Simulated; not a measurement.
# What KCaF3 (Pm-3m) distorts into

Aim: this structure of KCaF3 (Pm-3m) is to be tested for unstable modes, and one is followed downhill.

Method: DFT PBEsol, scalar-relativistic, plane waves, PAW; PAW set soft_1.

## 1. The structure

Symmetry: Pm-3m, No. 221, cubic system. The conventional cell has a = 4.407 Å, b = 4.407 Å, c = 4.407 Å, α = 90.00°, β = 90.00°, γ = 90.00°. Nearest to K lie 12 F at 3.12 Å. Nearest to Ca lie 6 F at 2.20 Å. F has 2 Ca at 2.20 Å and 4 K at 3.12 Å nearest. Farther neighbours and most contacts between anions are not listed.

## 2. Response at finite wavevector

The cell comes from relaxations at this level that are not shown. Stability and thermal properties need the whole zone. Linear response on a 4×4×4 q mesh gives force constants as far as a supercell of that size would, and the tensors from the zone-centre run are typed in so that the long-range dipole term is interpolated apart.

File input.yaml:

```yaml
crystal:
  lattice:
    - [4.4069609864, 0.0, 0.0]
    - [0.0, 4.4069609864, 0.0]
    - [0.0, 0.0, 4.4069609864]
  atoms:
    - { symbol: K, position: [0.5, 0.5, 0.5] }
    - { symbol: Ca, position: [0.0, 0.0, 0.0] }
    - { symbol: F, position: [0.0, 0.5, 0.0] }
    - { symbol: F, position: [0.0, 0.0, 0.5] }
    - { symbol: F, position: [0.5, 0.0, 0.0] }
kpoints:
  mp_grid: { grid: [8, 8, 8] }
hamiltonian:
  xc: pbesol
  pseudopotentials: { kind: paw, paw: { folder: soft_1 }, xc_functional: pbe }
scf:
  occupations: { method: fixed }
output:
  eigenvalues: true
phonons:
  method: dfpt
  qmesh: [4, 4, 4]
  temperatures: { t_max: 1000, t_step: 50 }
  qpath:
    path:
      - [[0.0, 0.0, 0.0], [0.0, 0.5, 0.0], [0.5, 0.5, 0.0], [0.0, 0.0, 0.0], [0.5, 0.5, 0.5], [0.0, 0.5, 0.0]]
      - [[0.5, 0.5, 0.5], [0.5, 0.5, 0.0]]
    npoints: 10
  non_analytic_term:
    high_frequency_dielectric_tensor: [[2.0829, 0.0, 0.0], [0.0, 2.0829, 0.0], [0.0, 0.0, 2.0829]]
    born_effective_charges:
      - { species: K, tensor: [[1.1857, 0.0, 0.0], [0.0, 1.1857, 0.0], [0.0, 0.0, 1.1857]] }
      - { species: Ca, tensor: [[2.3294, 0.0, 0.0], [0.0, 2.3294, 0.0], [0.0, 0.0, 2.3294]] }
      - { species: F, tensor: [[-0.9114, 0.0, 0.0], [0.0, -1.6924, 0.0], [0.0, 0.0, -0.9114]] }
      - { species: F, tensor: [[-0.9114, 0.0, 0.0], [0.0, -0.9114, 0.0], [0.0, 0.0, -1.6924]] }
      - { species: F, tensor: [[-1.6924, 0.0, 0.0], [0.0, -0.9114, 0.0], [0.0, 0.0, -0.9114]] }
    source: "zone-centre run at this cell"
```

On the command line:

```console
> dft run input.yaml --threads 4 --pin off --max-ram 10240MiB --backend cpu --events-out ev --progress --plain --runs-dir out
```

Numbers of over 12 decimals in the logs are rounded to 6 here.

Output:

```text
Engine: dft, aarch64-unknown-linux-gnu
Pseudopotentials: kind: paw
Pseudopotential: K, paw, valence charge 9, recommended cutoff 420 eV (normal), soft_1/K.paw
Pseudopotential: Ca, paw, valence charge 10, recommended cutoff 420 eV (normal), soft_1/Ca.paw
Pseudopotential: F, paw, valence charge 7, recommended cutoff 420 eV (normal), soft_1/F.paw
Functional definition: PBEsol
  exchange = pbesol_x
  correlation = pbesol_c
Crystal: 5 atoms, lattice volume = 85.589 Å³
Basis set: ecut = 420 eV, 1743 PW (Γ), exchange–correlation on 60×60×60 points (8 copies of the dense FFT grid, shifted against one another)
Bands: 25, of which v1, the nominal top of the filled ones, is band 20 counted from 1 (19 counted from 0)
Symmetry: 48 space group operations
k-points: 35 of 512
Non-local potential: K, projectors of the file, l = 0: 3, l = 1: 2, l = 2: 2
Non-local potential: Ca, projectors of the file, l = 0: 3, l = 1: 2, l = 2: 2
Non-local potential: F, projectors of the file, l = 0: 2, l = 1: 2, l = 2: 1
PAW form: soft (Blöchl's): semilocal exchange-correlation on the pseudo side does not see the compensation charge
PAW frozen core: K, regenerated for the run's functional, and the local potential with it (the file was generated under x = pbe(κ = 0.804, μ = 0.219515), c = pbe(β = 0.066725))
PAW frozen core: Ca, regenerated for the run's functional, and the local potential with it (the file was generated under x = pbe(κ = 0.804, μ = 0.219515), c = pbe(β = 0.066725))
PAW frozen core: F, regenerated for the run's functional, and the local potential with it (the file was generated under x = pbe(κ = 0.804, μ = 0.219515), c = pbe(β = 0.066725))
PAW one-centre angular grid: K, 110 points (default); XC on 64 Gauss nodes
PAW one-centre angular grid: Ca, 110 points (default); XC on 64 Gauss nodes
PAW one-centre angular grid: F, 110 points (default); XC on 64 Gauss nodes
Initial density: superposition of atomic densities (chi_scale 0.1, normalization cell, long waves kept (reshape's long-wave potential 0.01 eV rms))
Initial wavefunctions: pseudopotential atomic-orbital guess
Functional: x = pbesol(κ = 0.804, μ = 0.123457), c = pbesol(β = 0.046)
SCF iter   1: F=—  HF=-5726.667329 eV  |F-HF|=—  |Δ(HF+E_count)|=         —  Δρ=1.82e-1  dr2=2.59e1  ethr=3.10e-3  ⟨swp⟩=6.4  Hψ=4205  notcnv=0  defer=68
preconditioner: auto → Resta (q_TF=auto, 2.403 Å⁻¹)  ε∞=3.5  [insulator: Δε(μ)=3.283 eV  Ē_g=15.368 eV  n_scr=18 (ndim 8)  ℏωp=24.1 eV  f_vac=0.000  ε∞_Penn≈3.5]
SCF iter   2: F=—  HF=-5720.755091 eV  |F-HF|=—  |Δ(HF+E_count)|=    5.91e0  Δρ=8.07e-2  dr2=3.31e0  ethr=3.10e-3  ⟨swp⟩=5.1  Hψ=2720  notcnv=0  defer=73
SCF iter   3: F=—  HF=-5719.978610 eV  |F-HF|=—  |Δ(HF+E_count)|=   7.76e-1  Δρ=2.10e-2  dr2=4.96e-1  ethr=3.10e-3  ⟨swp⟩=2.0  Hψ=1895  notcnv=0  defer=46
SCF iter   4: F=—  HF=-5719.878213 eV  |F-HF|=—  |Δ(HF+E_count)|=   1.00e-1  Δρ=6.59e-3  dr2=4.30e-2  ethr=1.24e-3  ⟨swp⟩=3.1  Hψ=1766  notcnv=0  defer=81
SCF iter   5: F=—  HF=-5719.881655 eV  |F-HF|=—  |Δ(HF+E_count)|=   3.44e-3  Δρ=1.28e-3  dr2=1.23e-3  ethr=1.08e-4  ⟨swp⟩=3.9  Hψ=1783  notcnv=0  defer=99
SCF iter   6: F=—  HF=-5719.882778 eV  |F-HF|=—  |Δ(HF+E_count)|=   1.12e-3  Δρ=3.81e-4  dr2=1.55e-4  ethr=3.08e-6  ⟨swp⟩=3.0  Hψ=1570  notcnv=0  defer=100
SCF iter   7: F=—  HF=-5719.882923 eV  |F-HF|=—  |Δ(HF+E_count)|=   1.45e-4  Δρ=6.39e-5  dr2=7.02e-6  ethr=3.87e-7  ⟨swp⟩=2.3  Hψ=1495  notcnv=0  defer=96
SCF iter   8: F=—  HF=-5719.882931 eV  |F-HF|=—  |Δ(HF+E_count)|=   8.39e-6  Δρ=2.40e-5  dr2=5.54e-7  ethr=1.75e-8  ⟨swp⟩=2.1  Hψ=1306  notcnv=0  defer=84
SCF iter   9: F=—  HF=-5719.882933 eV  |F-HF|=—  |Δ(HF+E_count)|=   1.50e-6  Δρ=3.44e-6  dr2=1.37e-8  ethr=1.39e-9  ⟨swp⟩=2.3  Hψ=1423  notcnv=0  defer=75
SCF iter  10: F=—  HF=-5719.882933 eV  |F-HF|=—  |Δ(HF+E_count)|=   3.78e-9  Δρ=5.71e-7  dr2=2.01e-10  ethr=3.42e-11  ⟨swp⟩=2.1  Hψ=1404  notcnv=0  defer=75
SCF iter  11: F=-5719.882933 eV  HF=-5719.882933 eV  |F-HF|=1.64e-11  |Δ(HF+E_count)|=  1.65e-10  Δρ=8.22e-8  dr2=5.50e-12  ethr=1.00e-12  ⟨swp⟩=11.7  Hψ=6868  notcnv=0
SCF 1 converged in 11 iterations: F = -5719.882933 eV  dr2 = 5.50e-12
  greatest PAW one-centre occupation: 0.996 electrons in one spin orbital (limit 2), on the Ca atom at site 1 (counted from 0), in its partial waves of l = 0
NSCF: frozen V_eff on 35 k-points
NSCF: frozen V_eff on 125 k-points
DFPT response loops at q = (0, 0, 0) (fractional): preconditioner auto → none (the input reference at scf.mixing.eps_inf says where Resta's filter doesn't serve); β = 0.50; Broyden in place of MSR1
NSCF: frozen V_eff on 400 k-points
DFPT response loops at q = (0, 0, 0.25) (fractional): mixed as the last ones told, above
NSCF: frozen V_eff on 250 k-points
DFPT response loops at q = (0, 0, -0.5) (fractional): preconditioner auto → Resta (q_TF=auto, 2.403 Å⁻¹)  ε∞=3.1 (no band partly filled); β = 1.00, the filter's whole step (`scf.mixing.beta` (0.50) is not read by the response loops at its default; to damp them type it under 1.00, their step now; it binds the ground state too); Broyden in place of MSR1
NSCF: frozen V_eff on 640 k-points
DFPT response loops at q = (0, 0.25, 0.25) (fractional): preconditioner auto → none (the input reference at scf.mixing.eps_inf says where Resta's filter doesn't serve); β = 0.50; Broyden in place of MSR1
NSCF: frozen V_eff on 400 k-points
DFPT response loops at q = (0, 0.25, -0.5) (fractional): preconditioner auto → Resta (q_TF=auto, 2.403 Å⁻¹)  ε∞=3.1 (no band partly filled); β = 1.00, the filter's whole step (`scf.mixing.beta` (0.50) is not read by the response loops at its default; to damp them type it under 1.00, their step now; it binds the ground state too); Broyden in place of MSR1
NSCF: frozen V_eff on 250 k-points
DFPT response loops at q = (0, -0.5, -0.5) (fractional): preconditioner auto → none (the input reference at scf.mixing.eps_inf says where Resta's filter doesn't serve); β = 0.50; Broyden in place of MSR1
NSCF: frozen V_eff on 1024 k-points
DFPT response loops at q = (0.25, 0.25, 0.25) (fractional): mixed as the last ones told, above
NSCF: frozen V_eff on 640 k-points
DFPT response loops at q = (0.25, 0.25, -0.5) (fractional): mixed as the last ones told, above
NSCF: frozen V_eff on 400 k-points
DFPT response loops at q = (0.25, -0.5, -0.5) (fractional): mixed as the last ones told, above
NSCF: frozen V_eff on 250 k-points
DFPT response loops at q = (-0.5, -0.5, -0.5) (fractional): mixed as the last ones told, above
SCF converged after 11 iterations
Free energy (F): -5719.882933 eV
Harris-Foulkes:  -5719.882933 eV  (|F-HF|=1.64e-11)
Internal energy: -5719.882933 eV  (E = F + TS)
E sigma→0 (E₀):  -5719.882933 eV
Fermi energy:    1.423916 eV
--- Per-component energies (eV) ---
  E_band       = -350.270959
  E_kinetic    = 1103.340892
  E_local      = -3196.046423  (includes V_loc(G=0)·N_el)
  E_nonlocal   = 367.025000
  E_hartree    = 1156.988376
  E_xc         = -490.258991
  E_vxc        = -618.862908  (∫ρ·V_xc dr)
  E_paw        = -2199.687867  (= ΣΔE_a)
  E_vpaw       = -319.706325  (= ΣTr[D̂ρ^β])
  E_aug_tail   = 0.002063  (compensation charges beyond the density's cutoff)
  E_ewald      = -2461.599992
  E_core_change = 0.354008  (= ΣΔE_core)
  E_smearing   = -0.000000  (= −TS)
  E_closure    = -0.000000  (closes the sum)
  Σ components = -5719.882933   (vs F -5719.882933, Δ=0.00e0)
--- Band table (eV; the first three rows and the last of 35) ---
  k-point 0: bands = [... 16 lower, 1.0102, 1.2757, 1.2757, 1.2757, 7.6805, 10.4088, 10.4088, 10.4088, ... 1 higher]
  k-point 1: bands = [... 16 lower, 0.9899, 1.1175, 1.2618, 1.2618, 7.8914, 10.4578, 10.5179, 10.5179, ... 1 higher]
  k-point 2: bands = [... 16 lower, 0.9094, 0.9406, 1.2337, 1.2337, 8.4583, 10.5878, 10.8021, 10.8021, ... 1 higher]
  k-point 34: bands = [... 16 lower, 0.0638, 1.4239, 1.4239, 1.4239, 11.2484, 11.2484, 11.2484, 11.7269, ... 1 higher]
--- Phonons (Γ-DFPT): 4 representative perturbations + reference (Σ response iterations 12) ---
  ASR residual: 8.750e-4 → 0.000e0 eV/Å²; symmetrization residual: 3.369e-6 eV/Å²
  ASR residual per site (eV/Å²): 9.91e-6 2.48e-4 8.75e-4 8.75e-4 8.75e-4
  Γ frequencies (cm⁻¹): -49.39 -49.39 -49.39 0.00 0.00 0.00 55.48 55.48 55.48 181.35 181.35 181.35 421.48 421.48 421.48
--- Phonons (arbitrary-q DFPT): 10 irreducible q on the 4×4×4 mesh ---
  q = [0.0000, 0.0000, 0.0000] (star 1, of the zone-centre solve; hermiticity 7.23e-7, symmetrization 4.96e-13): -49.39 -49.39 -49.39 0.00 0.00 0.00 55.48 55.48 55.48 181.35 181.35 181.35 421.48 421.48 421.48
  q = [0.0000, 0.0000, 0.2500] (star 6, 9 solved perturbations in 1560 linear systems a pass and spin channel, the states on 200 of 512 k-point pairs; hermiticity 5.03e-7, symmetrization 1.13e-13): -42.83 -42.83 29.55 29.55 67.63 78.45 78.45 89.96 135.57 171.41 171.41 269.54 421.24 421.24 490.22
  q = [0.0000, 0.0000, -0.5000] (star 3, 9 solved perturbations in 975 linear systems a pass and spin channel, the states on 125 of 512 k-point pairs; hermiticity 5.65e-7, symmetrization 2.90e-13): -32.84 -32.84 27.24 27.24 77.66 109.94 109.94 110.57 147.69 154.48 154.48 348.49 421.00 421.00 448.67
  q = [0.0000, 0.2500, 0.2500] (star 12, 9 solved perturbations in 2460 linear systems a pass and spin channel, the states on 320 of 512 k-point pairs; hermiticity 4.41e-7, symmetrization 7.20e-14): -58.47 -32.18 -31.57 49.12 62.81 79.91 98.14 114.86 153.04 162.11 243.63 265.75 409.06 421.00 493.92
  q = [0.0000, 0.2500, -0.5000] (star 12, 15 solved perturbations on 200 of 512 k-point pairs; hermiticity 5.66e-7, symmetrization 1.54e-14): -69.07 -33.60 -6.95 15.13 65.40 104.86 111.34 124.16 146.11 179.92 240.63 334.27 398.52 420.76 473.33
  q = [0.0000, -0.5000, -0.5000] (star 3, 9 solved perturbations in 975 linear systems a pass and spin channel, the states on 125 of 512 k-point pairs; hermiticity 4.18e-7, symmetrization 4.63e-14): -95.79 -52.31 -52.31 35.20 98.23 98.23 128.50 128.50 130.35 203.02 319.45 319.45 383.57 420.52 470.01
  q = [0.2500, 0.2500, 0.2500] (star 8, 4 solved perturbations in 1376 linear systems a pass and spin channel, the states on 512 of 512 k-point pairs; hermiticity 3.26e-7, symmetrization 2.45e-13): -55.38 -52.41 -52.41 24.92 24.92 61.10 144.35 144.35 157.74 235.34 235.34 261.92 408.80 408.80 499.07
  q = [0.2500, 0.2500, -0.5000] (star 12, 9 solved perturbations in 2460 linear systems a pass and spin channel, the states on 320 of 512 k-point pairs; hermiticity 3.50e-7, symmetrization 1.81e-13): -72.51 -63.92 -40.88 -29.86 17.76 50.19 148.43 169.95 181.91 223.74 240.26 323.35 394.54 408.54 487.48
  q = [0.2500, -0.5000, -0.5000] (star 6, 9 solved perturbations in 1560 linear systems a pass and spin channel, the states on 200 of 512 k-point pairs; hermiticity 3.40e-7, symmetrization 5.96e-14): -96.42 -68.70 -68.70 -7.20 -7.20 15.87 174.28 174.28 199.63 221.51 311.60 311.60 383.43 402.37 485.47
  q = [-0.5000, -0.5000, -0.5000] (star 1, 4 solved perturbations in 350 linear systems a pass and spin channel, the states on 125 of 512 k-point pairs; hermiticity 5.34e-7, symmetrization 3.28e-13): -97.05 -97.05 -97.05 -30.19 -30.19 -30.19 196.69 196.69 196.69 302.76 302.76 302.76 383.29 383.29 486.25
  sum rule: each row above includes the acoustic sum rule's correction from the zone centre's row sums; it moved no ω² by more than (3.54 cm⁻¹)²
  mesh force constants: q→R imaginary residual 8.38e-19; ASR residual 8.750e-4 → 0.000e0 eV/Å²; symmetrization residual 8.882e-15 eV/Å²
  interpolated dispersion: 63 rows × 15 modes
  density of states and harmonic sums: on the 16×16×16 q-mesh, interpolated from the force constants of a 4×4×4 supercell (with the dipole–dipole term of supplied tensors)
  largest difference from the sums on the solved wave vectors: F 1.50e-2 eV, S 2.55e-5 and C_V 1.04e-5 eV/K
  zero-point energy: 0.161539 eV/cell   skipped modes (ω ≤ 0): 532, of them read as no rigid motion or as one in doubt: 529 (3.206e0 modes/cell left out, lowest -97.05 cm⁻¹)   left out of the sums: 2.14e-1 of the cell's modes: C_V's classical limit lies that fraction below 3 k_B per atom; for a crystal, a wire or a layer, F and S can be off by more, and a phonons.interpolated_qmesh denser along its periods is the remedy for the sampling
```

Elapsed: 12 min, on 4 threads of Arm Neoverse V1, shared host; peak memory 2.5 GiB; 47 min of CPU time.

The column dr2 measures how far the density is from self-consistency, as an energy; F and HF (Harris–Foulkes) agree once it is small.

Numbers from this step:

```
gap on the k-mesh                                       : 6.257 eV
volume per atom                                         : 17.12 Å³
sum-rule residual before enforcement                    : 8.75e-4 eV/Å²
lowest frequency on the path                            : -97.05 cm⁻¹
point group                                             : m-3m
highest frequency on the path or at a solved wavevector : 511.1 cm⁻¹
highest optical mode at the zone centre (no LO-TO term) : 421.5 cm⁻¹
lowest optical zone-centre mode                         : -49.39 cm⁻¹
lowest mode on the q mesh (acoustic modes at Γ apart)   : -97.05 cm⁻¹
```

Frequencies (cm⁻¹) solved at each irreducible wavevector; negative means imaginary. Frequencies by wavevector, by row:

| q in reciprocal lattice units | star | mode 1 | mode 2 | mode 3 | mode 4 | mode 13 | mode 14 | mode 15 |
| --- | --- | --- | --- | --- | --- | --- | --- | --- |
| 0 0 0 | 1 | -49.4 | -49.4 | -49.4 | 0 | 421.5 | 421.5 | 421.5 |
| 0 0 0.25 | 6 | -42.8 | -42.8 | 29.6 | 29.6 | 421.2 | 421.2 | 490.2 |
| 0 0 -0.5 | 3 | -32.8 | -32.8 | 27.2 | 27.2 | 421 | 421 | 448.7 |
| 0 0.25 0.25 | 12 | -58.5 | -32.2 | -31.6 | 49.1 | 409.1 | 421 | 493.9 |
| 0 0.25 -0.5 | 12 | -69.1 | -33.6 | -7 | 15.1 | 398.5 | 420.8 | 473.3 |
| 0 -0.5 -0.5 | 3 | -95.8 | -52.3 | -52.3 | 35.2 | 383.6 | 420.5 | 470 |
| 0.25 0.25 0.25 | 8 | -55.4 | -52.4 | -52.4 | 24.9 | 408.8 | 408.8 | 499.1 |
| 0.25 0.25 -0.5 | 12 | -72.5 | -63.9 | -40.9 | -29.9 | 394.5 | 408.5 | 487.5 |
| 0.25 -0.5 -0.5 | 6 | -96.4 | -68.7 | -68.7 | -7.2 | 383.4 | 402.4 | 485.5 |
| -0.5 -0.5 -0.5 | 1 | -97 | -97 | -97 | -30.2 | 383.3 | 383.3 | 486.2 |

Interpolated from a 4×4×4 q mesh, with the LO-TO term (at Γ the limit along the path; where Γ stands inside the path, tables give the limit on arrival). Phonon branches along the path, in cm⁻¹:

| point | branch 1 | branch 2 | branch 3 | branch 4 | branch 12 | branch 13 | branch 14 | branch 15 |
| --- | --- | --- | --- | --- | --- | --- | --- | --- |
| Γ | -49 | -49 | 0 | 0 | 219 | 422 | 422 | 511 |
| halfway | -43 | -43 | 30 | 30 | 270 | 421 | 421 | 490 |
| X | -33 | -33 | 27 | 27 | 348 | 421 | 421 | 449 |
| halfway | -69 | -34 | -7 | 15 | 334 | 398 | 421 | 473 |
| M | -96 | -52 | -52 | 35 | 319 | 384 | 420 | 470 |
| halfway | -58 | -32 | -32 | 49 | 266 | 409 | 421 | 494 |
| Γ | -49 | -49 | 0 | 0 | 219 | 422 | 422 | 511 |
| halfway | -55 | -52 | -52 | 25 | 262 | 409 | 409 | 499 |
| R | -97 | -97 | -97 | -30 | 303 | 383 | 383 | 486 |
| halfway | -72 | -64 | -41 | -30 | 323 | 394 | 408 | 488 |
| X | -33 | -33 | 27 | 27 | 348 | 421 | 421 | 449 |
| jump to R | -97 | -97 | -97 | -30 | 303 | 383 | 383 | 486 |
| halfway | -96 | -69 | -69 | -7 | 312 | 383 | 402 | 486 |
| M | -96 | -52 | -52 | 35 | 319 | 384 | 420 | 470 |

Symmetry leaves 10 wavevectors to solve. The lowest mode among them, the acoustic zeros apart, lies at q = (-0.5, -0.5, -0.5) and is imaginary, 97.0i cm⁻¹, so the energy falls along it.

## 3. The mode frozen in, largest atomic shift 0 Å

The mode followed lies at q = (0, -0.5, -0.5) with frequency 95.8i cm⁻¹, one of the unstable modes though not the softest. At small amplitude the distorted cell has space group no. 127 by a symmetry search on the positions. The undistorted cell that holds it gives the zero of energy on the same k mesh.

System of this step: KCaF3. It takes space group Pm-3m (No. 221, cubic). The conventional cell has a = 4.407 Å, b = 4.407 Å, c = 4.407 Å, α = 90.00°, β = 90.00°, γ = 90.00°. Nearest to K lie 12 F at 3.12 Å. Nearest to Ca lie 6 F at 2.20 Å. Nearest to F lie 2 Ca at 2.20 Å and 4 K at 3.12 Å. Nearest to F lie 2 Ca at 2.20 Å and 4 K at 3.12 Å. Farther neighbours and most contacts between anions are not listed.

File input.yaml:

```yaml
crystal:
  lattice:
    - [-4.4069609864, 0.0, 0.0]
    - [0.0, -4.4069609864, -4.4069609864]
    - [0.0, -4.4069609864, 4.4069609864]
  atoms:
    - { symbol: K, position: [0.5, 0.0, 0.5] }
    - { symbol: K, position: [0.5, 0.5, 0.0] }
    - { symbol: Ca, position: [0.0, 0.5, 0.5] }
    - { symbol: Ca, position: [0.0, 0.0, 0.0] }
    - { symbol: F, position: [0.0, 0.25, 0.25] }
    - { symbol: F, position: [0.0, 0.75, 0.75] }
    - { symbol: F, position: [0.0, 0.25, 0.75] }
    - { symbol: F, position: [0.0, 0.75, 0.25] }
    - { symbol: F, position: [0.5, 0.5, 0.5] }
    - { symbol: F, position: [0.5, 0.0, 0.0] }
kpoints:
  mp_grid: { grid: [6, 4, 4] }
hamiltonian:
  xc: pbesol
  pseudopotentials: { kind: paw, paw: { folder: soft_1 }, xc_functional: pbe }
scf:
  occupations: { method: gaussian, width: 0.02 }
output:
  forces: true
  stress: true
  eigenvalues: true
```

Output:

```text
[...]
Crystal: 10 atoms, lattice volume = 171.178 Å³
Basis set: ecut = 420 eV, 3395 PW (Γ), exchange–correlation on 60×90×90 points (8 copies of the dense FFT grid, shifted against one another)
Bands: 50, of which v1, the nominal top of the filled ones, is band 40 counted from 1 (39 counted from 0)
Symmetry: 32 space group operations
[...]
k-points: 24 of 96
[...]
k-point 0: bands = [... 36 lower, 1.2757, 1.2757, 1.2757, 1.4130, 7.6806, 10.4087, 10.4087, 10.4087, ... 5 higher]
  k-point 1: bands = [... 36 lower, 1.0690, 1.1646, 1.2453, 1.3375, 8.0926, 10.3188, 10.5078, 10.6172, ... 5 higher]
  k-point 2: bands = [... 36 lower, 1.1624, 1.1624, 1.1795, 1.1795, 9.1221, 9.1221, 10.7412, 10.7412, ... 5 higher]
  k-point 23: bands = [... 36 lower, 0.9991, 0.9991, 1.4130, 1.4130, 10.8075, 10.8075, 11.0575, 11.0575, ... 5 higher]
[key lines of the parts left out:]
SCF converged after 10 iterations
Free energy (F): -11439.765662 eV
Fermi energy:    4.552285 eV
P = ⅓ Tr σ = -0.0021 GPa (-0.021 kbar)
```

It took 5.2 s on 4 threads; peak memory 0.56 GiB; 20 s of CPU time.

Numbers from this step:

```
pressure                         : -0.002135 GPa
energy from the undistorted cell : 0 meV/atom
```

At this level the gap is 6.26 eV on the k-mesh of the self-consistent run, which can miss the band edges.

(Continued in part 2 of 2.)

[Logs are printed without paths, hosts, clocks, repeated set-up lines and the standing remarks that a program may print on its own settings, such as how far it seeks lower states.]

[Hosts, paths, dates, database ids (printed as entryN), source tags and the programs' standing remarks are cut or masked in the printed files.]
